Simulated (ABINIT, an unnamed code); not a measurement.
# Cs (Im-3m): electron-phonon coupling, part 6 of 6

Aim: phonons of metallic Cs (Im-3m) and how strongly they couple to the electrons.

ABINIT 10.8.3; DFT PBE, scalar-relativistic, plane waves, PseudoDojo norm-conserving pseudopotentials.

So far, electron-phonon coupling constant: step 10 (coupling on the Fermi surface) 0.148; step 11 (integration Gaussian, broadening 0.005 Ha) 0.236; step 12 (integration Gaussian, broadening 0.01 Ha) 0.190. Also logarithmic mean frequency weighted by the coupling (K): step 10 28.5; step 11 17.2; step 12 18.1.

## 14. A second program

A second program on the same cell, potentials, cutoff and meshes tests the implementation of the phonon response, not its convergence.

This step: DFT PBE, scalar-relativistic, plane waves, PseudoDojo norm-conserving pseudopotentials (unnamed code).

input.yaml reads:

```yaml
crystal:
  lattice:
    - [-3.0816170792, 3.0816170792, 3.0816170792]
    - [3.0816170792, -3.0816170792, 3.0816170792]
    - [3.0816170792, 3.0816170792, -3.0816170792]
  atoms:
    - { symbol: Cs, position: [0.0, 0.0, 0.0] }
kpoints:
  mp_grid: { grid: [8, 8, 8] }
hamiltonian:
  xc: pbe
  pseudopotentials: { kind: nc, accuracy: standard }
scf:
  occupations: { method: gaussian, width: 0.27211 }
output:
  eigenvalues: true
basis:
  ecutwfc: 517.016
phonons:
  method: dfpt
  qmesh: [4, 4, 4]
  temperatures: { t_max: 1000, t_step: 50 }
  qpath:
    path:
      - [[0.0, 0.0, 0.0], [0.5, -0.5, 0.5], [0.0, 0.0, 0.5], [0.0, 0.0, 0.0], [0.25, 0.25, 0.25], [0.5, -0.5, 0.5]]
      - [[0.25, 0.25, 0.25], [0.0, 0.0, 0.5]]
    npoints: 10
  electrical_resistivity: { temperatures: [77, 300], mesh: [16, 16, 16] }
```

Launch:

```
dft run input.yaml --threads 4 --pin off --max-ram 8192MiB --backend cpu --events-out ev --progress --plain --runs-dir out
```

Numbers of over 12 decimals in the logs are rounded to 6 here.

Output:

```text
Warning: basis.ecutwfc = 517.016 eV is below the records' recommended 680.284656 eV, and the density's cutoff is lower with it unless basis.ecutrho_ratio is high enough to keep the records' density cutoff: compare with a run at a higher cutoff
Engine: dft, aarch64-unknown-linux-gnu
Pseudopotentials: kind: nc
Pseudopotential: Cs, nc, valence charge 9, recommended cutoff 680.284656 eV (normal), Cs.nc.paw (PseudoDojo's, or run here from an input of PseudoDojo's; its table is named by hamiltonian.pseudopotentials.accuracy)
Functional definition: PBE
  parameter kappa = 0.804
  parameter beta = 0.066725
  exchange = pbe_x(kappa = kappa, mu = beta*pi^2/3)
  correlation = pbe_c(beta = beta)
Crystal: 1 atoms, lattice volume = 117.057 Å³
Basis set: ecut = 517.016 eV, 3103 PW (Γ), exchange–correlation on 80×80×80 points (8 copies of the dense FFT grid, shifted against one another)
Bands: 9, of which v1, the nominal top of the filled ones, is band 5 counted from 1 (4 counted from 0)
Symmetry: 48 space group operations
k-points: 29 of 512
Non-local potential: Cs, projectors of the file, l = 0: 2, l = 1: 2, l = 2: 2, l = 3: 2
Initial density: superposition of atomic densities (chi_scale 0.1, normalization cell)
Initial wavefunctions: pseudopotential atomic-orbital guess
Functional: x = pbe(κ = 0.804, μ = 0.219515), c = pbe(β = 0.066725)
SCF iter   1: F=—  HF=-636.134832 eV  |F-HF|=—  |Δ(HF+E_count)|=         —  Δρ=2.12e-3  dr2=1.87e-2  ethr=3.10e-3  ⟨swp⟩=6.0  Hψ=2186  notcnv=0
preconditioner: auto → Kerker (q_TF=auto, 1.779 Å⁻¹)  [metal: Δε(μ)=0.108 eV  Ē_g=2.714 eV  σ=0.272 eV  W_gap=0.22  n_scr=12 (ndim 8)  ℏωp=3.4 eV  f_vac=0.000  D(μ)=1.29/eV (n_scr^D=0)]
SCF iter   2: F=—  HF=-636.132069 eV  |F-HF|=—  |Δ(HF+E_count)|=   2.76e-3  Δρ=1.40e-3  dr2=9.43e-3  ethr=2.08e-4  ⟨swp⟩=1.0  Hψ=493  notcnv=0
SCF iter   3: F=—  HF=-636.130430 eV  |F-HF|=—  |Δ(HF+E_count)|=   1.64e-3  Δρ=5.59e-4  dr2=7.28e-4  ethr=1.05e-4  ⟨swp⟩=2.2  Hψ=366  notcnv=0
SCF iter   4: F=—  HF=-636.130696 eV  |F-HF|=—  |Δ(HF+E_count)|=   2.66e-4  Δρ=2.79e-4  dr2=5.83e-5  ethr=8.08e-6  ⟨swp⟩=2.5  Hψ=380  notcnv=0
SCF iter   5: F=—  HF=-636.130687 eV  |F-HF|=—  |Δ(HF+E_count)|=   8.87e-6  Δρ=3.11e-5  dr2=1.35e-6  ethr=6.47e-7  ⟨swp⟩=2.7  Hψ=420  notcnv=0
SCF iter   6: F=—  HF=-636.130687 eV  |F-HF|=—  |Δ(HF+E_count)|=   3.35e-7  Δρ=6.54e-6  dr2=8.21e-8  ethr=1.50e-8  ⟨swp⟩=2.3  Hψ=321  notcnv=0
SCF iter   7: F=—  HF=-636.130687 eV  |F-HF|=—  |Δ(HF+E_count)|=   1.80e-7  Δρ=1.24e-6  dr2=1.48e-9  ethr=9.13e-10  ⟨swp⟩=2.4  Hψ=391  notcnv=0
SCF iter   8: F=—  HF=-636.130687 eV  |F-HF|=—  |Δ(HF+E_count)|=   3.62e-9  Δρ=1.84e-7  dr2=2.41e-11  ethr=1.64e-11  ⟨swp⟩=2.1  Hψ=399  notcnv=0
[...]
ASR residual per site (eV/Å²): 3.29e-5
  Γ frequencies (cm⁻¹): 0.00 0.00 0.00
--- Phonons (arbitrary-q DFPT): 8 irreducible q on the 4×4×4 mesh ---
  q = [0.0000, 0.0000, 0.0000] (star 1, of the zone-centre solve; hermiticity 3.84e-25, symmetrization 8.24e-16): -0.00 -0.00 0.00
  q = [0.0000, 0.0000, 0.2500] (star 12, 2 solved perturbations in 452 linear systems a pass and spin channel, the states on 288 of 512 k-point pairs; hermiticity 5.47e-9, symmetrization 1.72e-9, the responses' own estimated error 1.1e-7 eV/Å²): 5.06 15.27 24.06
  q = [0.0000, 0.0000, -0.5000] (star 6, 2 solved perturbations in 245 linear systems a pass and spin channel, the states on 150 of 512 k-point pairs; hermiticity 7.22e-10, symmetrization 1.42e-10, the responses' own estimated error 1.2e-7 eV/Å²): 6.99 21.69 34.95
  q = [0.0000, 0.2500, 0.2500] (star 24, 2 solved perturbations in 800 linear systems a pass and spin channel, the states on 512 of 512 k-point pairs; hermiticity 2.87e-10, symmetrization 1.90e-13, the responses' own estimated error 9.2e-8 eV/Å²): 13.22 24.22 31.84
  q = [0.2500, 0.2500, 0.2500] (star 2, 1 solved perturbation on 87 of 512 k-point pairs; hermiticity 3.68e-9, symmetrization 1.84e-9, the responses' own estimated error 9.8e-8 eV/Å²): 25.99 25.99 25.99
  q = [0.2500, 0.2500, -0.2500] (star 6, 2 solved perturbations in 264 linear systems a pass and spin channel, the states on 164 of 512 k-point pairs; hermiticity 2.20e-8, symmetrization 2.08e-8, the responses' own estimated error 2.2e-7 eV/Å²): 22.22 22.22 24.17
  q = [0.2500, -0.5000, -0.5000] (star 12, 2 solved perturbations in 452 linear systems a pass and spin channel, the states on 288 of 512 k-point pairs; hermiticity 2.07e-9, symmetrization 2.66e-9, the responses' own estimated error 1.0e-7 eV/Å²): 22.45 27.58 33.61
  q = [-0.5000, -0.5000, -0.5000] (star 1, 1 solved perturbation on 59 of 512 k-point pairs; hermiticity 1.16e-10, symmetrization 5.80e-11, the responses' own estimated error 1.0e-7 eV/Å²): 32.59 32.59 32.59
  sum rule: each row above includes the acoustic sum rule's correction from the zone centre's row sums; it moved no ω² by more than (0.26 cm⁻¹)²
  mesh force constants: q→R imaginary residual 0.00e0; ASR residual 3.291e-5 → 0.000e0 eV/Å²; symmetrization residual 1.665e-16 eV/Å²
  interpolated dispersion: 62 rows × 3 modes
  density of states and harmonic sums: on the 16×16×16 q-mesh, interpolated from the force constants of a 4×4×4 supercell (no non-analytic term)
  largest difference from the sums on the solved wave vectors: F 1.22e-2 eV, S 1.62e-5 and C_V 3.98e-6 eV/K
  zero-point energy: 0.004150 eV/cell   skipped modes (ω ≤ 0): 3   left out of the sums: 2.44e-4 of the cell's modes: C_V's classical limit lies that fraction below 3 k_B per atom; for a crystal, a wire or a layer, F and S can be off by more, and a phonons.interpolated_qmesh denser along its periods is the remedy for the sampling
Error: memory limit exceeded: the `electron-phonon scattering` phase needs 19.81 GiB against the run's memory maximum of 8.00 GiB; largest carriers: states on the mesh 12.43 GiB, interpolated states of the phonon self-energy 6.53 GiB, unmodelled-tail allowance 0.36 GiB, states that the phonons couple 0.22 GiB, wavevectors in flight 0.16 GiB; what the electron–hole pairs' fine mesh holds in its smallest blocks grows w [...]
The harmonic force constants that this run solved are whole in <dir>
[key lines of the parts left out:]
SCF converged after 9 iterations
Free energy (F): -636.130687 eV
Fermi energy:    2.163004 eV
```

The job ended after 1.9 min (4 threads of Arm Neoverse V2, shared host; peak memory 3.9 GiB).

The run ended with an error: “memory limit exceeded: the `electron-phonon scattering` phase needs 19.81 GiB against the run's memory maximum of 8.00 GiB; largest carriers: states on the mesh 12.43 GiB, interpolated states of the phonon self-energy 6.53 GiB, un”.

## 15. Outcome

- space group after relaxation: Im-3m
- volume per atom: 117.1 Å³
- q mesh: 4×4×4
- lowest mode on the q mesh (acoustic ones at the zone centre apart): 5.03 cm⁻¹
- zero-point energy per atom: 4.14 meV
- heat capacity at 300 K: 24.9 J/(mol atoms K)
- vibrational entropy at 300 K: 82.7 J/(mol atoms K)
- electron-phonon coupling constant: 0.148
- logarithmic mean frequency weighted by the coupling: 28.5 K
- density of states at the Fermi level: 1.38 states/eV/cell
- imaginary modes on the q mesh: none

In words: These meshes don't fix the electron-phonon coupling of Cs (Im-3m): λ on the q mesh runs from 0.15 to 0.24 with the way of summing, weak coupling throughout. Cs (Im-3m) is dynamically stable on the 4×4×4 mesh; its spectrum reaches 35 cm⁻¹. These are harmonic frequencies at zero temperature: anharmonic shifts and linewidths and thermal expansion are left out. Spin-orbit coupling is left out, which can matter for the heavy elements here. In a metal the frequencies hang on the k mesh and the smearing, most of all near Kohn anomalies. The unnamed code warns that the cutoff lies 24 % under the one recommended for these files.

[Host names and launcher messages were left out of these logs when they were recorded.]

[Logs are printed without paths, hosts, clocks, repeated set-up lines and the standing remarks that a program may print on its own settings, such as how far it seeks lower states.]

[Hosts, paths, dates, database ids (printed as entryN), source tags and the programs' standing remarks are cut or masked in the printed files.]
